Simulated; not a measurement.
# The (001) face of MoSi2 (12-atom slab): surface electronic structure, part 3 of 3

Aim: the bands that angle-resolved photoemission would see on the (001) face of MoSi2 (12-atom slab), and the vacuum level.

DFT, PBE, plane-wave PAW, default files, scalar-relativistic.

So far, work function, upper face (eV): step 3 (relaxation) 4.49.

## Step 4: Bands by layer (continued)

Shapes are the site's partial DOS without matrix elements, which overweights lines from ligand s bands. Intensity against emission energy less the core level's binding energy, zero at the Fermi level; read off at these points; values in % of the unpolarised maximum:

| emission energy less the core level's binding energy (eV) | Si K-beta | Si K-beta, E along x | Si K-beta, E along y | Si K-beta, E along z | Si L2,3 | Mo L-beta2 |
| --- | --- | --- | --- | --- | --- | --- |
| -14.0 | 1.33 | 1.31 | 1.31 | 1.39 | 2.87 | 2.01 |
| -13.0 | 2.79 | 2.73 | 2.73 | 2.93 | 12.2 | 2.72 |
| -12.0 | 6.55 | 6.60 | 6.60 | 6.45 | 30.5 | 3.96 |
| -11.0 | 10.8 | 11.6 | 11.6 | 9.18 | 40.1 | 6.12 |
| -10.0 | 16.0 | 15.7 | 15.7 | 16.6 | 58.6 | 9.76 |
| -9.0 | 20.7 | 17.3 | 17.3 | 27.4 | 97.5 | 14.5 |
| -8.0 | 21.6 | 17.6 | 17.6 | 29.6 | 68.4 | 18.0 |
| -7.0 | 24.3 | 22.4 | 22.4 | 28.0 | 53.3 | 21.1 |
| -6.0 | 37.4 | 38.2 | 38.2 | 36.0 | 25.9 | 26.6 |
| -5.0 | 48.4 | 47.9 | 47.9 | 49.6 | 31.5 | 37.9 |
| -4.0 | 61.5 | 64.9 | 64.9 | 54.5 | 26.1 | 56.0 |
| -3.0 | 68.5 | 72.4 | 72.4 | 60.6 | 26.9 | 83.6 |
| -2.3 | 97.5 | 102 | 102 | 87.9 | 28.9 | 99.4 |
| -2.2 | 99.5 | 105 | 105 | 87.9 | 27.3 | 99.9 |
| -2.0 | 97.6 | 105 | 105 | 82.7 | 24.2 | 98.9 |
| -1.0 | 36.3 | 33.8 | 33.8 | 41.1 | 16.4 | 73.0 |
| 0.0 | 17.8 | 11.4 | 11.4 | 28.8 | 6.77 | 44.7 |
| 1.0 | 3.77 | 3.33 | 3.33 | 4.53 | 0.537 | 19.4 |

Sums over each group's atoms; left-over states aren't shared out by site. Site centres, by row:

| group | element | shell | occupied states | centre of occupied part (eV) | centre up to the window's top (eV) |
| --- | --- | --- | --- | --- | --- |
| layer 1 | Si | 3s | 1.432 | -6.671 | -6.03 |
| layer 1 | Si | 3p | 2.376 | -3.248 | -1.657 |
| layer 2 | Mo | 5s | 0.468 | -8.018 | -7.088 |
| layer 2 | Mo | 4d | 5.694 | -3.012 | -1.695 |
| layer 3 | Si | 3s | 1.142 | -8.015 | -6.237 |
| layer 3 | Si | 3p | 2.576 | -4.747 | -3.627 |
| middle | Si | 3s | 2.331 | -7.896 | -5.996 |
| middle | Si | 3p | 5.179 | -4.659 | -3.672 |
| other layers | Si | 3s | 4.892 | -7.58 | -6.12 |
| other layers | Si | 3p | 10.1 | -4.358 | -3.084 |
| other layers | Mo | 5s | 1.394 | -8.043 | -7.234 |
| other layers | Mo | 4d | 17.1 | -3.081 | -1.758 |

The broadened DOS, unweighted empty DOS by E, zero at the Fermi level; read off at these points:

| E (eV) | broadened DOS, unweighted empty DOS (states/eV/cell) |
| --- | --- |
| -0.93 | 3.6e-5 |
| -0.82 | 2.4e-4 |
| -0.62 | 0.00627 |
| -0.53 | 0.0241 |
| -0.33 | 0.210 |
| -0.23 | 0.481 |
| -0.03 | 1.59 |
| 0.07 | 2.35 |
| 0.28 | 3.72 |
| 0.38 | 4.09 |
| 0.47 | 4.21 |
| 0.57 | 4.08 |
| 0.68 | 3.79 |
| 0.88 | 3.29 |
| 0.97 | 3.36 |
| 1.18 | 4.17 |
| 1.27 | 4.71 |
| 1.48 | 5.76 |
| 1.57 | 6.24 |
| 1.77 | 7.09 |
| 1.88 | 7.54 |
| 2.08 | 8.62 |
| 2.17 | 9.11 |

Recipe: projected DOS times atomic cross section and asymmetry factor (linear light, 30° from the polarisation), occupied states only, Fermi edge at 300 K, a Lorentzian width of 0.05 eV growing by 0.05 eV per eV of binding energy, and a resolution of 0.45 eV. Each atom is damped by exp[−depth/(λ cos θ)], θ = 60° from the normal, λ from the universal curve. Curves are cut 10 eV under the photon energy, above any shell that the free atom's threshold puts out of reach, or at the lower edge of the window: 11.2 eV at 21.2 eV, 15 eV at 60 eV, 15 eV at 1486.7 eV, 15 eV at 8047.8 eV and 15 eV at 9251.7 eV. A star in tables and legends marks shells that hold the states left over by the projection (1.5 % of the filled ones), a stand-in for orbitals that the files don't project on. Matrix elements of the solid and inelastic losses aren't modelled, nor non-dipole terms, which matter above 3 keV.

How the area divides among the shells (%):

| shell | 21.2 eV | 60 eV | 1486.7 eV | 8047.8 eV | 9251.7 eV |
| --- | --- | --- | --- | --- | --- |
| Si 3s | 1.9 | 19.6 | 24.0 | 56.4 | 58.6 |
| Si 3p | 3.0 | 26.5 | 5.8 | 2.1 | 1.9 |
| Mo 5s | 0.0 | 0.5 | 1.8 | 11.5 | 13.0 |
| Mo 4d | 94.9 | 53.4 | 68.0 | 29.0 | 25.4 |

Cross sections used, in Mb an electron:

| shell | 21.2 eV | 60 eV | 1486.7 eV | 8047.8 eV | 9251.7 eV |
| --- | --- | --- | --- | --- | --- |
| Si 3s | 0.13 | 0.15 | 5.3e-4 | 7.1e-6 | 4.8e-6 |
| Si 3p | 0.15 | 0.13 | 8.8e-5 | 2.4e-7 | 1.4e-7 |
| Mo 5s | 0.022 | 0.023 | 2.2e-4 | 7.6e-6 | 5.6e-6 |
| Mo 4d | 5.0 | 0.24 | 8.4e-4 | 2.5e-6 | 1.5e-6 |

Regions along c: top from 20.5 to 26.3 Å, middle from 13.3 to 17.1 Å.

States with weight above 0.08 nearest the zero at M of the zone, within the window kept, -7.9 to 2.6 eV (levels that the program groups as degenerate share a row):

| E (eV) | weight, total | weight, top | weight, middle |
| --- | --- | --- | --- |
| -3.54 | 2.00 | 0.13 | 0.81 |
| -3.53 | 2.00 | 0.87 | 0.04 |
| -2.47 | 2.00 | 0.23 | 0.85 |
| -1.79 | 2.00 | 0.32 | 0.20 |
| -1.58 | 2.00 | 0.69 | 0.10 |
| -1.22 | 2.00 | 0.16 | 0.77 |
| 0.49 | 2.00 | 0.49 | 0.41 |
| 2.04 | 2.00 | 0.34 | 0.50 |
| 2.44 | 2.00 | 0.96 | 0.00 |
| 2.47 | 2.00 | 0.00 | 0.77 |

States with weight above 0.08 nearest the zero at Γ of the zone, within the window kept, -7.9 to 2.6 eV (levels that the program groups as degenerate share a row):

| E (eV) | weight, total | weight, top | weight, middle |
| --- | --- | --- | --- |
| -1.38 | 2.00 | 0.39 | 0.57 |
| -0.57 | 2.00 | 0.42 | 0.47 |
| 0.44 | 2.00 | 0.41 | 0.43 |
| 0.50 | 1.00 | 0.42 | 0.04 |
| 0.50 | 1.00 | 0.45 | 0.01 |
| 0.61 | 1.00 | 0.05 | 0.37 |
| 0.67 | 1.00 | 0.02 | 0.38 |
| 1.05 | 1.00 | 0.34 | 0.03 |
| 1.15 | 1.00 | 0.37 | 0.04 |
| 1.44 | 2.00 | 0.42 | 0.41 |

States with weight above 0.08 nearest the zero at X of the zone, within the window kept, -7.9 to 2.6 eV (levels that the program groups as degenerate share a row):

| E (eV) | weight, total | weight, top | weight, middle |
| --- | --- | --- | --- |
| -3.07 | 2.00 | 0.24 | 0.54 |
| -2.49 | 2.00 | 0.84 | 0.01 |
| -2.41 | 2.00 | 0.10 | 0.81 |
| -2.32 | 2.00 | 0.01 | 0.85 |
| -1.79 | 2.00 | 0.86 | 0.00 |
| -0.47 | 2.00 | 0.06 | 0.91 |
| -0.24 | 2.00 | 0.66 | 0.08 |
| -0.17 | 2.00 | 0.84 | 0.04 |
| 2.22 | 2.00 | 0.30 | 0.55 |
| 2.39 | 2.00 | 0.62 | 0.26 |

The largest force component on a free atom is 0.045 eV/Å, a little over the usual target of 0.03 eV/Å. At the Fermi level the DOS is 2.72 states/eV a cell, and on the broadened curves Mo 4d holds 57 % of the total there.

## Step 5: Core levels by total-energy differences

System of this step: Si2Mo. The cell holds 48 atoms: 32 Si and 16 Mo. Its edges and angles: a = 6.400 Å, b = 6.400 Å, c = 30.417 Å, α = 90.0°, β = 90.0°, γ = 90.0°. It derives from Si2Mo. How the cell was made: stoichiometric; both faces alike. Regions: L1, 4 atoms (4 Si); L2, 4 atoms (4 Mo); L3, 4 atoms (4 Si); mid, 8 atoms (8 Si); rest, 28 atoms (16 Si and 12 Mo). Vacuum lies along c.

XPS shifts tell sites apart. Each chosen atom gets a core hole in a self-consistent pass of its own, in a cell repeated 2×2×1 to part the hole from its images.

input.yaml reads:

```yaml
crystal:
  lattice:
    - [6.4, 0.0, 0.0]
    - [0.0, 6.4, 0.0]
    - [0.0, 0.0, 30.417074]
  atoms:
    - { symbol: Si_h, position: [0.25, 0.25, 0.7341660056] }
    - { symbol: Si, position: [0.25, 0.75, 0.7341660056] }
    - { symbol: Si, position: [0.75, 0.25, 0.7341660056] }
    - { symbol: Si, position: [0.75, 0.75, 0.7341660056] }
    - { symbol: Mo_h, position: [0.5, 0.5, 0.6934043803] }
    - { symbol: Mo, position: [0.5, 1.0, 0.6934043803] }
    - { symbol: Mo, position: [1.0, 0.5, 0.6934043803] }
    - { symbol: Mo, position: [1.0, 1.0, 0.6934043803] }
    - { symbol: Si_h, position: [0.25, 0.25, 0.6512555319] }
    - { symbol: Si, position: [0.25, 0.75, 0.6512555319] }
    - { symbol: Si, position: [0.75, 0.25, 0.6512555319] }
    - { symbol: Si, position: [0.75, 0.75, 0.6512555319] }
    - { symbol: Si, position: [0.5, 0.5, 0.6080302135] }
    - { symbol: Si, position: [0.5, 1.0, 0.6080302135] }
    - { symbol: Si, position: [1.0, 0.5, 0.6080302135] }
    - { symbol: Si, position: [1.0, 1.0, 0.6080302135] }
    - { symbol: Mo, position: [0.25, 0.25, 0.564610094] }
    - { symbol: Mo, position: [0.25, 0.75, 0.564610094] }
    - { symbol: Mo, position: [0.75, 0.25, 0.564610094] }
    - { symbol: Mo, position: [0.75, 0.75, 0.564610094] }
    - { symbol: Si_h, position: [0.5, 0.5, 0.521450551] }
    - { symbol: Si, position: [0.5, 1.0, 0.521450551] }
    - { symbol: Si, position: [1.0, 0.5, 0.521450551] }
    - { symbol: Si, position: [1.0, 1.0, 0.521450551] }
    - { symbol: Si, position: [0.25, 0.25, 0.478549449] }
    - { symbol: Si, position: [0.25, 0.75, 0.478549449] }
    - { symbol: Si, position: [0.75, 0.25, 0.478549449] }
    - { symbol: Si, position: [0.75, 0.75, 0.478549449] }
    - { symbol: Mo, position: [0.5, 0.5, 0.435389906] }
    - { symbol: Mo, position: [0.5, 1.0, 0.435389906] }
    - { symbol: Mo, position: [1.0, 0.5, 0.435389906] }
    - { symbol: Mo, position: [1.0, 1.0, 0.435389906] }
    - { symbol: Si, position: [0.25, 0.25, 0.3919697865] }
    - { symbol: Si, position: [0.25, 0.75, 0.3919697865] }
    - { symbol: Si, position: [0.75, 0.25, 0.3919697865] }
    - { symbol: Si, position: [0.75, 0.75, 0.3919697865] }
    - { symbol: Si, position: [0.5, 0.5, 0.3487444681] }
    - { symbol: Si, position: [0.5, 1.0, 0.3487444681] }
    - { symbol: Si, position: [1.0, 0.5, 0.3487444681] }
    - { symbol: Si, position: [1.0, 1.0, 0.3487444681] }
    - { symbol: Mo, position: [0.25, 0.25, 0.3065956197] }
    - { symbol: Mo, position: [0.25, 0.75, 0.3065956197] }
    - { symbol: Mo, position: [0.75, 0.25, 0.3065956197] }
    - { symbol: Mo, position: [0.75, 0.75, 0.3065956197] }
    - { symbol: Si, position: [0.5, 0.5, 0.2658339944] }
    - { symbol: Si, position: [0.5, 1.0, 0.2658339944] }
    - { symbol: Si, position: [1.0, 0.5, 0.2658339944] }
    - { symbol: Si, position: [1.0, 1.0, 0.2658339944] }
kpoints:
  mp_grid: { grid: [6, 6, 1] }
scf:
  occupations: { method: fermi_dirac, width: 0.05 }
  n_extra_bands: 11
hamiltonian:
  xc: pbe
  pseudopotentials: { kind: paw }
output:
  forces: true
  write_potential: true
  volumetric_format: []
  core_levels:
    shells: { Mo_h: "3d", Si_h: "2p" }
    counted_from: fermi_level
    add_spin: always
```

Command:

```console
> dft run input.yaml --threads 4 --pin off --max-ram 14336MiB --backend cpu --events-out ev --progress --plain --runs-dir out
```

Numbers of over 12 decimals in the logs are rounded to 6 here.

What it wrote:

```text
[...]
Crystal: 48 atoms, lattice volume = 1245.883 Å³
Basis set: ecut = 420 eV, 24321 PW (Γ), exchange–correlation on 90×90×432 points (8 copies of the dense FFT grid, shifted against one another)
Bands: 187, of which v1, the nominal top of the filled ones, is band 176 counted from 1 (175 counted from 0)
Symmetry: 2 space group operations
[...]
k-points: 13 of 36 (time reversal used)
[...]
SCF iter   1: F=—  HF=-99654.066492 eV  |F-HF|=—  |Δ(HF+E_count)|=         —  Δρ=4.78e-3  dr2=4.59e-1  ethr=1.77e-3  ⟨swp⟩=9.3  Hψ=14547  notcnv=0
[...]
SCF iter  11: F=-99654.027999 eV  HF=-99654.027999 eV  |F-HF|=1.87e-8  |Δ(HF+E_count)|=   2.52e-8  Δρ=6.26e-7  dr2=8.57e-9  ethr=2.84e-11  ⟨swp⟩=13.2  Hψ=23094  notcnv=0
SCF 1 converged in 11 iterations: F = -99654.027999 eV  dr2 = 8.57e-9
[...]
── core hole 1/4: 2p of Si_h 0 ──
── 2p of Si_h 0: 98.961 eV over the cell without the hole, in 18 iterations ──
── core hole 2/4: 3d of Mo_h 4 ──
── 3d of Mo_h 4: 226.650 eV over the cell without the hole, in 19 iterations ──
── core hole 3/4: 2p of Si_h 8 ──
── 2p of Si_h 8: 99.548 eV over the cell without the hole, in 18 iterations ──
── core hole 4/4: 2p of Si_h 20 ──
── 2p of Si_h 20: 99.598 eV over the cell without the hole, in 12 iterations ──
SCF converged after 11 iterations
Free energy (F): -99654.027999 eV
[...]
Internal energy: -99653.948297 eV  (E = F + TS)
E sigma→0 (E₀):  -99653.988148 eV
Entropy (-TS):   -0.079702 eV (-1.660 meV/atom)
Fermi energy:    6.071472 eV
[...]
--- Forces (eV/Å), atoms counted from 1 ---
  atom   1  Si_h     0.00000036     0.00000036     0.01965784
  atom   2  Si       0.00000033    -0.00000035     0.01965831
  atom   3  Si      -0.00000035     0.00000033     0.01965831
  atom   4  Si      -0.00000032    -0.00000032     0.01965855
  atom   5  Mo_h    -0.00000151    -0.00000151     0.00280540
  atom   6  Mo      -0.00000144     0.00000149     0.00280459
  atom   7  Mo       0.00000149    -0.00000144     0.00280459
  atom   8  Mo       0.00000145     0.00000145     0.00280364
  atom   9  Si_h     0.00000005     0.00000005    -0.03929031
  atom  10  Si      -0.00000000    -0.00000003    -0.03928991
  atom  11  Si      -0.00000003    -0.00000000    -0.03928991
  atom  12  Si       0.00000003     0.00000003    -0.03928884
  atom  13  Si      -0.00000182    -0.00000182    -0.04516130
  atom  14  Si      -0.00000173     0.00000183    -0.04516176
  atom  15  Si       0.00000183    -0.00000173    -0.04516176
  atom  16  Si       0.00000174     0.00000174    -0.04516235
  atom  17  Mo      -0.00000422    -0.00000422     0.08079994
  atom  18  Mo      -0.00000444     0.00000421     0.08079960
  atom  19  Mo       0.00000421    -0.00000444     0.08079960
  atom  20  Mo       0.00000442     0.00000442     0.08079867
  atom  21  Si_h    -0.00000162    -0.00000162     0.31986636
  atom  22  Si      -0.00000146     0.00000165     0.31986075
  atom  23  Si       0.00000165    -0.00000146     0.31986075
  atom  24  Si       0.00000148     0.00000148     0.31985879
  atom  25  Si      -0.00000494    -0.00000494    -0.31986672
  atom  26  Si      -0.00000517     0.00000494    -0.31987044
  atom  27  Si       0.00000494    -0.00000517    -0.31987044
  atom  28  Si       0.00000517     0.00000517    -0.31987476
  atom  29  Mo       0.00000409     0.00000409    -0.08079917
  atom  30  Mo       0.00000449    -0.00000406    -0.08078892
  atom  31  Mo      -0.00000406     0.00000449    -0.08078892
  atom  32  Mo      -0.00000447    -0.00000447    -0.08077884
  atom  33  Si      -0.00000049    -0.00000049     0.04516447
  atom  34  Si      -0.00000067     0.00000048     0.04516700
  atom  35  Si       0.00000048    -0.00000067     0.04516700
  atom  36  Si       0.00000067     0.00000067     0.04516963
  atom  37  Si       0.00000047     0.00000047     0.03928241
  atom  38  Si       0.00000052    -0.00000044     0.03928790
  atom  39  Si      -0.00000044     0.00000052     0.03928790
  atom  40  Si      -0.00000050    -0.00000050     0.03928984
  atom  41  Mo       0.00000524     0.00000524    -0.00281487
  atom  42  Mo       0.00000523    -0.00000525    -0.00281309
  atom  43  Mo      -0.00000525     0.00000523    -0.00281309
  atom  44  Mo      -0.00000522    -0.00000522    -0.00281121
  atom  45  Si      -0.00000047    -0.00000047    -0.01965235
  atom  46  Si      -0.00000049     0.00000048    -0.01965699
  atom  47  Si       0.00000048    -0.00000049    -0.01965699
  atom  48  Si       0.00000049     0.00000049    -0.01965973
  max |Σ_I F_I| component: 1.08e-5 eV/Å
--- Band table (eV; the first three rows and the last of 13) ---
  k-point 0: bands = [... 172 lower, 5.9037, 5.9037, 5.9037, 5.9037, 6.5087, 6.5087, 6.5588, 6.5588, ... 7 higher]
  k-point 1: bands = [... 172 lower, 5.9362, 5.9601, 5.9601, 6.1073, 6.1800, 6.1827, 6.2198, 6.2816, ... 7 higher]
  k-point 2: bands = [... 172 lower, 5.7279, 5.9055, 5.9514, 5.9514, 6.0766, 6.0766, 6.4592, 6.4659, ... 7 higher]
  k-point 12: bands = [... 172 lower, 5.6785, 5.6785, 5.6785, 5.6785, 6.7762, 6.7762, 6.7762, 6.7762, ... 7 higher]
--- Core levels from the Fermi level (as output.core_levels.counted_from types it; a hole's nearest image at 6.4 Å) ---
  the holes have spin, as output.core_levels.add_spin types it
  atom         alike  shell      binding/eV   shift/eV difference/eV images/eV   SCF
  Si_h 0           1     2p          98.961     +0.000        98.961         –    18
  Mo_h 4           1     3d         226.650     +0.000       226.650         –    19
  Si_h 8           1     2p          99.548     +0.587        99.548         –    18
  Si_h 20          1     2p          99.598     +0.638        99.598         –    12
  the dataset of Si_h with a 2p hole: scattering error 0.000 eV (0.000 eV in the local channel); free atom: scalar-relativistic, large and small components
  the two lines of Si_h's 2p: 2p1/2 +0.408 eV and 2p3/2 -0.204 eV off its levels, 1 : 2 in strength
  the dataset of Mo_h with a 3d hole: scattering error 0.005 eV; free atom: scalar-relativistic, large and small components
  the two lines of Mo_h's 3d: 3d3/2 +1.908 eV and 3d5/2 -1.272 eV off its levels, 2 : 3 in strength
```

It took 58 min on 4 threads of Intel Xeon at 2.50GHz (Skylake/Cascade Lake), shared host; peak memory 7.3 GiB.

Numbers from this step:

| Property | Result |
| --- | --- |
| free energy | -99654.0280 eV |
| energy at zero smearing | -99653.9881 eV |
| smearing term TS | 0.07970 eV |
| symmetry operations | 2 |

Levels are total-energy differences with one electron taken from the core. The electron goes to the Fermi level, so the difference is a binding energy from E_F. The hole's nearest image is 6.4 Å away.

| atom | region | shell | level (eV) | shift (eV) | j lines (eV) | doubts |
| --- | --- | --- | --- | --- | --- | --- |
| Si1 | layer 1 | 2p | 98.96 | -0.64 | 99.37 / 98.76 | - |
| Mo5 | layer 2 | 3d | 226.65 | - | 228.56 / 225.38 | - |
| Si9 | layer 3 | 2p | 99.55 | -0.05 | 99.96 / 99.34 | - |
| Si21 | middle | 2p | 99.60 | +0.00 | 100.01 / 99.39 | - |

Levels of p, d and f shells are means over their two j lines, weighted by degeneracy; the splitting comes from the atom's own solve. Shifts count from the last listed atom of each element.

The Si 2p lines of the listed atoms alone (other atoms of the cell aren't counted), as Gaussians 0.8 eV wide, no depth weighting. Intensity against Si 2p level; read off at these points:

Si 2p level (eV), intensity (%) and a bar:
```
    97.40          0 
    97.60          0 
    97.80          1 
    98.00          3 #
    98.20          9 ###
    98.40         21 ######
    98.60         38 ###########
    98.80         56 #################
    99.00         75 #######################
    99.20         94 ############################
    99.37        100 ##############################
    99.40        100 ##############################
    99.60         89 ###########################
    99.80         69 #####################
   100.00         50 ###############
   100.20         32 ##########
   100.40         17 #####
   100.60          7 ##
   100.80          2 #
   101.00          0 
   101.20          0 
   101.40          0
```

## Step 6: Results

* work function: 4.47 eV
* states held at the top: -0.17 eV at X (42 % on each face); 0.50 eV at Γ (42 % on each face); 0.50 eV at Γ (45 % on each face); 1.15 eV at Γ (37 % on each face)
* Si core shifts among the listed atoms, from the last listed one: -0.64 to +0.00 eV

**Reading.** The Fermi level of the (001) face of MoSi2 (12-atom slab) lies 4.47 eV below the vacuum. 7 levels of weight over 0.3 between −3.0 and 2.7 eV at the labelled points keep to the outer layers (over 36 % in the top region, under 6 % in the middle), as surface states do; of these the nearest to the zero is at -0.17 eV (X). Core shifts: Si -0.64 to +0.00 eV. Among the sites run, the most bound Si 2p level is that of Si21 (middle), bonded to 5 Si and 5 Mo; the least bound, 0.64 eV shallower, that of Si1 (layer 1), bonded to 4 Mo and 1 Si. At 21.2 eV the valence spectrum has its highest listed peaks within 10.8 eV at 0.4 eV (Mo 4d) and 2.1 eV (Mo 4d). At 1486.7 eV the valence spectrum has its highest listed peaks within 13 eV at 0.5 eV (Mo 4d), 2.1 eV (Mo 4d) and 8.8 eV (Si 3s). The shell named is the one with most of the intensity, cross sections included, not always the one with most states there. In the main run, from 1486.7 eV towards hard X-rays the Si 3s share grows by 35 points, as its cross section falls more slowly with photon energy than those of the shells it gains on.

[Logs are printed without paths, hosts, clocks, repeated set-up lines and the standing remarks that a program may print on its own settings, such as how far it seeks lower states.]

[Hosts, paths, dates, database ids (printed as entryN), source tags and the programs' standing remarks are cut or masked in the printed files.]

[Maps of the electrostatic potential energy from the program leave out the sawtooth potential of an applied field or a dipole correction, so their vacuum need not be flat; work functions include it.]
